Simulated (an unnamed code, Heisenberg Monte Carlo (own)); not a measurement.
## From J_ij to an ordering temperature, by hand: Fe

Given the computed couplings of Fe, work out by hand what they imply, and check the program's own numbers.

Calculated with the unnamed code; PBE; plane-wave spin-polarised DFT, collinear, default PAW files, exchange couplings from one run's states.

The database entry behind the starting cell differs from later determinations by our own check (an axis about 0.7 % long against later determinations), so it need not match the best structure at ambient conditions.

In doubt: warnings of the run leave room for a lower electronic state (unnamed code), so energies may not be the lowest and differences between runs may mislead.

**1. Starting point**

It takes space group Im-3m (No. 229, cubic). The conventional cell has a = 2.886 Å, b = 2.886 Å, c = 2.886 Å, α = 90.00°, β = 90.00°, γ = 90.00°. Nearest to Fe lie 8 Fe at 2.50 Å.

**2. The couplings**

The input, input.yaml:

```yaml
crystal:
  lattice:
    - [-1.443, 1.443, 1.443]
    - [1.443, -1.443, 1.443]
    - [1.443, 1.443, -1.443]
  atoms:
    - { symbol: Fe, position: [0.0, 0.0, 0.0], spin: 2.3 }
magnetization:
  spin_polarized: true
kpoints:
  mp_grid: { grid: [22, 22, 22] }
  band_path:
    path:
      - [0.0, 0.0, 0.0]
      - [0.5, -0.5, 0.5]
      - [0.0, 0.0, 0.5]
      - [0.0, 0.0, 0.0]
      - [0.25, 0.25, 0.25]
      - [0.5, -0.5, 0.5]
      - [0.25, 0.25, 0.25]
    npoints: 11
hamiltonian:
  xc: pbe
scf:
  occupations: { method: fermi_dirac, width: 0.15 }
  lower_state_search: "off"
output:
  write_bands: true
  eigenstates:
    nscf_kmesh: { grid: [22, 22, 22] }
    top_band: c16
    exchange_couplings: { magnetic: [{ species: Fe }] }
checkpoint:
  read: ground.run
```

Command:

```sh
$ dft run input.yaml --threads 2 --pin off --max-ram 5120MiB --backend cpu --events-out ev --progress --plain --runs-dir out
```

Numbers of over 12 decimals in the logs are rounded to 6 here.

Log:

```text
[...]
k-point 0 ↑: bands = [... 4 lower, 9.0827, 15.0763, 15.0763, 15.0763, 16.1983, 16.1983, 41.1601, 41.1601, ... 2 higher]
  k-point 1 ↑: bands = [... 4 lower, 9.1653, 15.0546, 15.0751, 15.1191, 16.1761, 16.1999, 40.6207, 41.0541, ... 2 higher]
  k-point 2 ↑: bands = [... 4 lower, 9.4098, 14.9916, 15.0667, 15.2453, 16.1198, 16.2052, 39.2684, 40.6726, ... 2 higher]
  k-point 327 ↓: bands = [... 4 lower, 14.6029, 14.6029, 19.6189, 19.6189, 19.6189, 26.9851, 26.9851, 26.9851, ... 2 higher]
[key lines of the parts left out:]
SCF converged after 2 iterations
Magnetization: 2.2720 μB (9.1360 up, 6.8640 down)
Free energy (F): -4480.501272 eV
Fermi energy:    17.313319 eV
```

It took 7.6 min on 2 threads of Arm Neoverse V2, shared host; peak memory 1.1 GiB; 15 min of CPU time.

This run about the ferromagnetic state, at constrained moments, gave the couplings below. The convention is E = −Σ J_ij e_i·e_j over ordered pairs of unit vectors, so every pair counts twice and J > 0 favours parallel moments. The Fe atoms that carry the moments see the same couplings, so one of them stands for all; s is +1 for neighbours whose moment is parallel in this state and −1 for opposed ones.

| distance (Å) | neighbours z | s | J (meV) |
| --- | --- | --- | --- |
| 2.50 | 8 | +1 | 9.71 |
| 2.89 | 6 | +1 | 11.7 |
| 4.08 | 12 | +1 | 0.00607 |
| 4.79 | 24 | +1 | -1.98 |
| 5.00 | 8 | +1 | 0.554 |
| 5.77 | 6 | +1 | 0.0716 |
| 6.29 | 24 | +1 | -0.0171 |
| 6.45 | 24 | +1 | 0.0856 |
| 7.07 | 24 | +1 | -0.0565 |
| 7.50 | 8 | +1 | 1.31 |
| 7.50 | 24 | +1 | 0.19 |
| 8.16 | 12 | +1 | -0.00308 |
| 8.54 | 48 | +1 | -0.0696 |

Shells beyond 8.54 Å are left out: from this cut on the running sum stays, over the next shells, within 2.5 % of the sum out to 10.3 Å, so closeness to the program's value is partly built in; the exercise shows the formula.

**3. Mean-field temperature**

In mean field each spin sees h = 2 J₀ m along its own direction, with J₀ = Σ z s J (the 2 comes from counting each pair twice). For classical unit spins m = coth x − 1/x with x = h/k_BT, which is x/3 for small x, so order sets in at k_BT = 2 J₀/3.

| distance (Å) | z × s × J | term (meV) | running J₀ (meV) | 2 J₀/3k_B (K) |
| --- | --- | --- | --- | --- |
| 2.50 | 8 × (+1) × (9.71) | 77.7 | 77.7 | 601 |
| 2.89 | 6 × (+1) × (11.7) | 70.2 | 148 | 1144 |
| 4.08 | 12 × (+1) × (0.00607) | 0.0728 | 148 | 1145 |
| 4.79 | 24 × (+1) × (-1.98) | -47.5 | 100 | 777 |
| 5.00 | 8 × (+1) × (0.554) | 4.43 | 105 | 811 |
| 5.77 | 6 × (+1) × (0.0716) | 0.430 | 105 | 815 |
| 6.29 | 24 × (+1) × (-0.0171) | -0.410 | 105 | 811 |
| 6.45 | 24 × (+1) × (0.0856) | 2.05 | 107 | 827 |
| 7.07 | 24 × (+1) × (-0.0565) | -1.36 | 106 | 817 |
| 7.50 | 8 × (+1) × (1.31) | 10.5 | 116 | 898 |
| 7.50 | 24 × (+1) × (0.19) | 4.56 | 121 | 933 |
| 8.16 | 12 × (+1) × (-0.00308) | -0.0370 | 121 | 933 |
| 8.54 | 48 × (+1) × (-0.0696) | -3.34 | 117 | 907 |

With k_B = 0.08617 meV/K: T = 2 × 117.2 / (3 × 0.08617) = 907 K. The program, summing all shells, gives 905 K.

**4. Spin waves**

A small precession e_i ∝ exp(iq·R_i) about the ferromagnet obeys ħω(q) = (2g/μ)[J(0) − J(q)], without damping, with g = 2, μ = 2.287 the moment in Bohr magnetons that a rotation carries, and J(q) = Σ J cos(q·R). At the point P, q = (0.250, 0.250, 0.250) in fractions of the reciprocal vectors:

| distance (Å) | z | Σ cos(q·R) | (z − Σ cos) × J (meV) |
| --- | --- | --- | --- |
| 2.50 | 8 | 0.00 | 77.7 |
| 2.89 | 6 | -6.00 | 140 |
| 4.08 | 12 | 12.00 | 0 |
| 4.79 | 24 | 0.00 | -47.5 |
| 5.00 | 8 | -8.00 | 8.86 |
| 5.77 | 6 | 6.00 | 0 |
| 6.29 | 24 | 0.00 | -0.410 |
| 6.45 | 24 | -24.00 | 4.11 |
| 7.07 | 24 | 24.00 | 0 |
| 7.50 | 8 | 0.00 | 10.5 |
| 7.50 | 24 | 0.00 | 4.56 |
| 8.16 | 12 | 12.00 | 0 |
| 8.54 | 48 | 0.00 | -3.34 |

The sum is 195 meV, so ħω = 4 × 194.8 / 2.287 = 341 meV. The program's branch has 346 meV there.

**5. Spin-wave stiffness**

For small q, 1 − cos(q·R) ≈ (q·R)²/2, and the mean over directions gives q²R²/6. So ħω = D q² with D = (4/μ) Σ z J R²/6 = 207 meV Å² from the listed shells; the program's fit gives 172 meV Å². The weight R² lets far shells count more here than in J₀, so the short table is less accurate for D.

**6. A check against total energies**

The energy of a collinear order is −Σ z s J a spin, with the signs s of that order. Summed by program over every pair out to 10.3 Å, against the free energies of self-consistent runs at a smearing of 0.15 eV (meV a magnetic atom, above «ferro +»; q in fractions of the reciprocal vectors of the smallest cell):

| typed order | from the couplings | self-consistent | largest moment (μB) |
| --- | --- | --- | --- |
| antiferro q=(0,0,1/2) +− | 140 | 198 | 2.08 |

**7. Results**

| Property | Result |
| --- | --- |
| J₀ from the table | 117 meV |
| mean-field temperature by hand | 907 K |
| mean-field temperature of the program | 905 K |
| magnon at P, by hand and by the program | 341 and 346 meV |
| spin-wave stiffness, by hand and by the program | 207 and 172 meV Å² |

The table gives J₀ = 117 meV and a mean-field temperature of 907 K, 0.26 % from the program's value. Summed by distance, the neighbours at 2.50 Å support the order most, with 77.7 meV. The negative terms, 5 of 13, work against the order and lower J₀ by 52.7 meV together. The couplings miss the energies of the other orders by up to 29 %; leaving out the last 1 Å of pairs moves the sums by up to 6.38 meV. Fluctuations lower the estimate: 600 K by Tyablikov, 664 K by Monte Carlo (own code), smoothed heat-capacity peak and 733 K by its susceptibility peak, against 905 K in mean field.

**Limits.** This exercise is set only for crystals whose listed pairs give the program's mean-field value within 4 %, so that agreement is no test of the method. Temperatures are for classical spins of fixed length. Moments collapsed or turned in other starts, so a Heisenberg model is a rough guide here. The cell is a database entry; whether it is the phase that this substance takes at low temperature was not checked, so the results belong to this structure alone. The program's own search for lower states was off in the run that this rests on.

[Logs and program files are shortened in this print: banners, set-up blocks, solver, clock and traceback lines can be left out without a mark of their own.]

[Logs are printed without paths, hosts, clocks, repeated set-up lines and the standing remarks that a program may print on its own settings, such as how far it seeks lower states.]

[Hosts, paths, dates, database ids (printed as entryN), source tags and the programs' standing remarks are cut or masked in the printed files.]

[Where a cell is said to come from a database of computed structures, the database is the Materials Project.]
